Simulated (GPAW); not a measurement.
**Energy-loss spectra of MgO (Periclase) at finite momentum**

Aim: the loss function of MgO (Periclase) against energy and momentum transfer, as electron energy-loss or inelastic X-ray scattering sees it. The cell comes from an older database entry, whose edges can differ from later determinations, mostly by under a per cent.

Main program and level: GPAW 26.7.0; DFT, LDA, plane-wave PAW (GPAW data sets), scalar-relativistic, RPA, finite momentum transfer.

The database entry behind the starting cell differs from later determinations by our own check (about 0.1 % long), so it need not match the best structure at ambient conditions.

## (1) The starting structure

Symmetry: Fm-3m, No. 225, cubic system. The conventional cell has a = 4.217 Å, b = 4.217 Å, c = 4.217 Å, α = 90.00°, β = 90.00°, γ = 90.00°. Nearest to Mg lie 6 O at 2.11 Å. O has 6 Mg at 2.11 Å nearest. Farther neighbours and most contacts between anions are not listed.

## (2) Ground state

First the ground state: is it a metal or has it a gap?

This step: DFT, LDA, plane-wave PAW (GPAW data sets), scalar-relativistic, ground state (GPAW 26.7.0).

File gs.py:

```python
from ase import Atoms
from ase.dft.bandgap import bandgap
from gpaw import GPAW, PW, FermiDirac

atoms = Atoms(['Mg', 'O'],
              cell=[[0.000000000000, 2.108500000000, 2.108500000000],
                    [2.108500000000, 0.000000000000, 2.108500000000],
                    [2.108500000000, 2.108500000000, 0.000000000000]],
              scaled_positions=[[0.000000000000, 0.000000000000, 0.000000000000],
                                [0.500000000000, 0.500000000000, 0.500000000000]],
              pbc=[True, True, True])
atoms.calc = GPAW(mode=PW(500), xc='LDA', kpts={'size': (9, 9, 9), 'gamma': True},
                  occupations=FermiDirac(0.05), maxiter=150, txt='gs.txt')
print('energy (eV)', atoms.get_potential_energy())
print('Fermi level (eV)', atoms.calc.get_fermi_level())
print('valence electrons', atoms.calc.get_number_of_electrons())
print('gap (eV)', bandgap(atoms.calc, output=None)[0])
print('direct gap (eV)', bandgap(atoms.calc, direct=True, output=None)[0])
atoms.calc.write('gs.gpw')
```

On the command line:

```bash
> OMP_NUM_THREADS=1 python gs.py
```

Numbers of over 12 decimals in the logs are rounded to 6 here.

Log:

```text
__  _  _
 | _ |_)|_||  |
 |__||  | ||/\| - 26.7.0

Versions:
  Python: 3.12.14
  ASE:    3.29.0
  Numpy:  2.5.5
  Scipy:  1.18.1
  Libxc:  7.0.0

Input parameters:
  mode=PW(ecut=500.0),
  kpts=MonkhorstPack(size=(9, 9, 9), gamma=True),
  maxiter=150,
  occupations=Occupations(name='fermi-dirac', width=0.05, fixmagmom=False),
  xc=XC(name='LDA')

Diagonalizing LCAO Hamiltonian
Converting LCAO to pw mode

[...]
|          1 |       -34.499 |     2.000 |
|          2 |       -34.499 |     2.000 |
[...]
|         10 |        28.455 |     0.000 |
|         11 |        28.455 |     0.000 |

Gap: 4.653 eV
Transition (v -> c):
  (s=0, k=0, n=7, [0.00, 0.00, 0.00]) -> (s=0, k=0, n=8, [0.00, 0.00, 0.00])
No difference between direct/indirect transitions

--- standard output ---
energy (eV) -13.140805
Fermi level (eV) 5.422701
valence electrons 16.0
gap (eV) 4.652817
direct gap (eV) 4.652817
[key lines of the parts left out:]
Converged in 8 steps
Free energy:     -13.140805
dipole moment: (-6.096018, -6.096018, -6.096018)  # |e|*Ang
```

Run time: 4.6 s. Hardware: 1 thread of Arm Neoverse V1, shared host; peak memory 0.13 GiB.

Read-outs, printed or worked out from the files:

```
energy                 : -13.14 eV
Fermi energy           : 5.423 eV
gap on the k-mesh      : 4.653 eV
direct gap on the mesh : 4.653 eV
electrons              : 16
```

There is a gap, 4.65 eV on this mesh (points off the mesh can give less).

## (3) Bands for the response

The response needs many more empty bands than the density does.

This step: DFT, LDA, plane-wave PAW (GPAW data sets), scalar-relativistic, bands at fixed density (GPAW 26.7.0).

File nscf.py:

```python
from ase.dft.bandgap import bandgap
from gpaw import GPAW, FermiDirac

calc = GPAW('gs.gpw').fixed_density(kpts={'size': (16, 16, 16), 'gamma': True}, nbands=27, convergence={'bands': 21},
                                    occupations=FermiDirac(0.001), txt='nscf.txt')
print('gap (eV)', bandgap(calc, output=None)[0])
print('direct gap (eV)', bandgap(calc, direct=True, output=None)[0])
print('top band over the Fermi level (eV)', min(calc.get_eigenvalues(kpt=k)[20] for k in range(len(calc.get_ibz_k_points()))) - calc.get_fermi_level())
calc.write('full.gpw', mode='all')
```

On the command line:

```bash
> OMP_NUM_THREADS=1 python nscf.py
```

Log:

```text
Diagonalizing LCAO Hamiltonian
Converting LCAO to pw mode
convergence criteria:
- Maximum integral of absolute [eigenst]ate change: 4e-08 eV^2 / valence electron
maximum number of iterations: 150

SCF iterations
|iter     |      energy | eigst |  dens |
|iter:   1||             | +2.95 |       |
|iter:   2||             | +1.01 |       |
|iter:   3||             | -1.06 |       |
|iter:   4||             | -3.12 |       |
|iter:   5||             | -4.97 |       |
|iter:   6||             | -6.87 |       |
|iter:   7||             | -7.83c|       |
SCF steps: 7
  __  _  _
 | _ |_)|_||  |
 |__||  | ||/\| - 26.7.0

Versions:
  Python: 3.12.14
  ASE:    3.29.0
  Numpy:  2.5.5
  Scipy:  1.18.1
  Libxc:  7.0.0

Input parameters:
  mode=PW(ecut=500.0),
  convergence={'bands': 21},
  gpts=array([16, 16, 16]),
  kpts=MonkhorstPack(size=(16, 16, 16), gamma=True),
  maxiter=150,
  nbands=27,
  occupations=Occupations(name='fermi-dirac', width=0.001, fixmagmom=False),
  parallel={},
  xc=XC(name='LDA')

--- standard output ---
gap (eV) 4.644345
direct gap (eV) 4.652817
top band over the Fermi level (eV) 34.361203
```

Run time: 23 s. Hardware: 1 thread; peak memory 0.17 GiB.

Read-outs, printed or worked out from the files:

| Quantity | Value |
| --- | --- |
| gap on the k-mesh | 4.644 eV |

## (4) Loss at finite momentum

At finite momentum transfer the loss function −Im 1/ε shows plasmons and single-particle transitions.

This step: DFT, LDA, plane-wave PAW (GPAW data sets), scalar-relativistic, RPA, finite momentum transfer (GPAW 26.7.0).

File eels.py:

```python
import numpy as np
from gpaw.response.df import DielectricFunction

df = DielectricFunction('full.gpw', frequencies={'type': 'nonlinear', 'domega0': 0.03, 'omega2': 8},
                        ecut=50,
                        eta=0.1,
                        nbands=21,
                        txt='df.txt')
for i, q_c in enumerate([[0.0000000000, 0.0000000000, 0.0625000000], [0.0000000000, 0.0000000000, 0.1250000000], [0.0000000000, 0.0000000000, 0.1875000000], [0.0000000000, 0.0000000000, 0.3750000000], [0.0000000000, 0.0000000000, 0.5000000000]]):
    df.get_eels_spectrum(xc='RPA', q_c=np.array(q_c), filename=f'eels_{i}.csv')
```

On the command line:

```bash
> OMP_NUM_THREADS=1 python eels.py
```

Log:

```text
Using integrator: PointIntegrator
NonLinearFrequencyDescriptor(from 0.000 to 114.687 eV, 552 points)
Nonperiodic BCs:  [False False False]
Using integrator: PointIntegrator
NonLinearFrequencyDescriptor(from 0.000 to 114.687 eV, 552 points)
Nonperiodic BCs:  [False False False]

Calculating chi0 body with:
    Ground state adapter containing:
    Number of spins: 1
    Number of kpoints: 4096
    Number of irreducible kpoints: 145
    Number of completely occupied states: 8
    Number of partially occupied states: 8

    Linear response parametrization:
    q_c: [0.0, 0.0, 0.0625]
    Number of frequency points: 552
    Planewave cutoff: 50.0
    Number of bands: 21
    Number of planewaves: 15
    Broadening (eta): 0.1

Integrating chi0 body.

Symmetries of q_c:
    Direct symmetries (Uq -> q): 6
    Indirect symmetries (TUq -> q): 0
In total 6 allowed symmetries.

816 groups of equivalent kpoints. 80.078125% reduction.

Integral kind: spectral function
```

The job ended after 35 s (1 thread; peak memory 0.2 GiB).

Numbers from this step:

```
centre of weight of the strongest loss peak in the window : 23.24 eV
```

The loss function −Im 1/ε(q,E) has structure finer than the step of the table below, so its rows give means over 1 eV, whole bins alone (the curve runs from 0 to 29.9 eV). Peaks (eV: height): q = 0.16 Å⁻¹ 19.9: 1.38, 23.2: 2.06; q = 0.32 Å⁻¹ 20.1: 1.26, 23.4: 1.95; q = 0.48 Å⁻¹ 23.6: 1.79; q = 0.97 Å⁻¹ 15.1: 0.602, 23.6: 1.36; q = 1.29 Å⁻¹ 15.3: 0.469, 19.8: 0.589, 23.9: 1.06.

The momentum lies along (0.58, 0.58, -0.58). Table of loss function −Im 1/ε(q,E) by energy loss; means over each step:

| energy loss (eV) | q = 0.16 Å⁻¹ | q = 0.32 Å⁻¹ | q = 0.48 Å⁻¹ | q = 0.97 Å⁻¹ | q = 1.29 Å⁻¹ |
| --- | --- | --- | --- | --- | --- |
| 1 | 4.5e-4 | 4.2e-4 | 3.8e-4 | 2.5e-4 | 1.9e-4 |
| 2 | 9.5e-4 | 8.8e-4 | 7.9e-4 | 5.1e-4 | 3.9e-4 |
| 3 | 0.00165 | 0.00149 | 0.00130 | 8.1e-4 | 6.0e-4 |
| 4 | 0.00321 | 0.00258 | 0.00208 | 0.00116 | 8.5e-4 |
| 5 | 0.0256 | 0.0134 | 0.00567 | 0.00170 | 0.00118 |
| 6 | 0.0593 | 0.0516 | 0.0334 | 0.00347 | 0.00189 |
| 7 | 0.0724 | 0.0709 | 0.0644 | 0.00767 | 0.00304 |
| 8 | 0.0872 | 0.0822 | 0.0786 | 0.0257 | 0.00625 |
| 9 | 0.159 | 0.143 | 0.118 | 0.0615 | 0.0180 |
| 10 | 0.171 | 0.179 | 0.181 | 0.0930 | 0.0578 |
| 11 | 0.202 | 0.188 | 0.183 | 0.159 | 0.106 |
| 12 | 0.347 | 0.314 | 0.267 | 0.171 | 0.136 |
| 13 | 0.402 | 0.365 | 0.319 | 0.166 | 0.145 |
| 14 | 0.360 | 0.376 | 0.385 | 0.279 | 0.194 |
| 15 | 0.327 | 0.383 | 0.438 | 0.524 | 0.393 |
| 16 | 0.402 | 0.407 | 0.415 | 0.413 | 0.390 |
| 17 | 0.431 | 0.400 | 0.366 | 0.307 | 0.286 |
| 18 | 0.411 | 0.413 | 0.408 | 0.343 | 0.306 |
| 19 | 0.706 | 0.682 | 0.658 | 0.612 | 0.447 |
| 20 | 1.20 | 1.10 | 0.967 | 0.615 | 0.498 |
| 21 | 1.03 | 1.05 | 1.02 | 0.705 | 0.554 |
| 22 | 1.56 | 1.47 | 1.39 | 0.964 | 0.644 |
| 23 | 1.92 | 1.82 | 1.69 | 1.22 | 0.823 |
| 24 | 1.88 | 1.80 | 1.67 | 1.26 | 0.993 |
| 25 | 1.45 | 1.42 | 1.34 | 0.992 | 0.831 |
| 26 | 1.00 | 1.000 | 0.997 | 0.830 | 0.683 |
| 27 | 0.653 | 0.685 | 0.728 | 0.727 | 0.601 |
| 28 | 0.563 | 0.557 | 0.560 | 0.557 | 0.464 |
| 29 | 0.366 | 0.390 | 0.414 | 0.442 | 0.411 |

## (5) Loss with ALDA

The adiabatic LDA kernel adds short-range exchange and correlation to the response; in crystals it binds no excitons.

This step: DFT, LDA, plane-wave PAW (GPAW data sets), scalar-relativistic, linear-response TDDFT with the ALDA kernel, finite momentum transfer (GPAW 26.7.0).

File eels.py:

```python
import numpy as np
from gpaw.response.df import DielectricFunction

df = DielectricFunction('full.gpw', frequencies={'type': 'nonlinear', 'domega0': 0.03, 'omega2': 8},
                        ecut=50,
                        eta=0.1,
                        nbands=21,
                        txt='df.txt')
for i, q_c in enumerate([[0.0000000000, 0.0000000000, 0.2500000000], [0.0000000000, 0.0000000000, 0.5000000000]]):
    df.get_eels_spectrum(xc='ALDA', q_c=np.array(q_c), filename=f'eels_{i}.csv')
```

On the command line:

```bash
> OMP_NUM_THREADS=1 python eels.py
```

Log:

```text
Using integrator: PointIntegrator
NonLinearFrequencyDescriptor(from 0.000 to 114.687 eV, 552 points)
Nonperiodic BCs:  [False False False]
Using integrator: PointIntegrator
NonLinearFrequencyDescriptor(from 0.000 to 114.687 eV, 552 points)
Nonperiodic BCs:  [False False False]

Calculating chi0 body with:
    Ground state adapter containing:
    Number of spins: 1
    Number of kpoints: 4096
    Number of irreducible kpoints: 145
    Number of completely occupied states: 8
    Number of partially occupied states: 8

    Linear response parametrization:
    q_c: [0.0, 0.0, 0.25]
    Number of frequency points: 552
    Planewave cutoff: 50.0
    Number of bands: 21
    Number of planewaves: 15
    Broadening (eta): 0.1

Integrating chi0 body.

Symmetries of q_c:
    Direct symmetries (Uq -> q): 6
    Indirect symmetries (TUq -> q): 0
In total 6 allowed symmetries.

816 groups of equivalent kpoints. 80.078125% reduction.

Integral kind: spectral function
```

Elapsed: 14 s, on 1 thread; peak memory 0.26 GiB.

Read-outs, printed or worked out from the files:

| Property | Result |
| --- | --- |
| centre of weight of the strongest loss peak in the window | 23.35 eV |

The loss function −Im 1/ε(q,E) has structure finer than the step of the table below, so its rows give means over 1 eV, whole bins alone (the curve runs from 0 to 29.9 eV). Peaks (eV: height): q = 0.65 Å⁻¹ 15.1: 0.513, 23.6: 1.71; q = 1.29 Å⁻¹ 15.1: 0.518, 19.8: 0.680, 23.7: 1.18.

The momentum lies along (0.58, 0.58, -0.58). The loss function −Im 1/ε(q,E) by energy loss; means over each step:

| energy loss (eV) | q = 0.65 Å⁻¹ | q = 1.29 Å⁻¹ |
| --- | --- | --- |
| 1 | 3.4e-4 | 2.2e-4 |
| 2 | 7.1e-4 | 4.4e-4 |
| 3 | 0.00115 | 6.9e-4 |
| 4 | 0.00174 | 9.8e-4 |
| 5 | 0.00342 | 0.00136 |
| 6 | 0.0127 | 0.00217 |
| 7 | 0.0474 | 0.00349 |
| 8 | 0.0733 | 0.00724 |
| 9 | 0.0976 | 0.0207 |
| 10 | 0.167 | 0.0671 |
| 11 | 0.189 | 0.125 |
| 12 | 0.225 | 0.163 |
| 13 | 0.266 | 0.175 |
| 14 | 0.391 | 0.264 |
| 15 | 0.485 | 0.484 |
| 16 | 0.417 | 0.434 |
| 17 | 0.345 | 0.324 |
| 18 | 0.416 | 0.370 |
| 19 | 0.687 | 0.528 |
| 20 | 0.881 | 0.574 |
| 21 | 1.02 | 0.677 |
| 22 | 1.42 | 0.797 |
| 23 | 1.64 | 0.981 |
| 24 | 1.51 | 1.09 |
| 25 | 1.22 | 0.841 |
| 26 | 1.05 | 0.753 |
| 27 | 0.723 | 0.622 |
| 28 | 0.568 | 0.496 |
| 29 | 0.447 | 0.454 |

## (6) Outcome

* centre of weight of the strongest loss peak in the window (loss at finite momentum, q = 0.16 per Å): 23.2 eV
* centre of weight of the strongest loss peak in the window (loss with ALDA, q = 0.65 per Å): 23.3 eV

**Reading.** At q = 0.16 Å⁻¹ the loss function has distinct maxima near 13.0 eV, 20.0 eV and 23.2 eV. Loss at finite momentum: the centre of weight of the main loss peak, taken over the points above half height, moves from 23.2 eV at q = 0.16 Å⁻¹ to 24.2 eV at 1.29 Å⁻¹. Heights and fine structure depend on the k-mesh and the broadening typed. The window ends at 30 eV, and stronger loss can lie above it. Excitons are missing, and the LDA gap sets the onset of loss too low as a rule.

[Machine, clock and banner lines and Python warnings are left out of the logs.]

[Logs are printed without paths, hosts, clocks, repeated set-up lines and the standing remarks that a program may print on its own settings, such as how far it seeks lower states.]

[Hosts, paths, dates, database ids (printed as entryN), source tags and the programs' standing remarks are cut or masked in the printed files.]
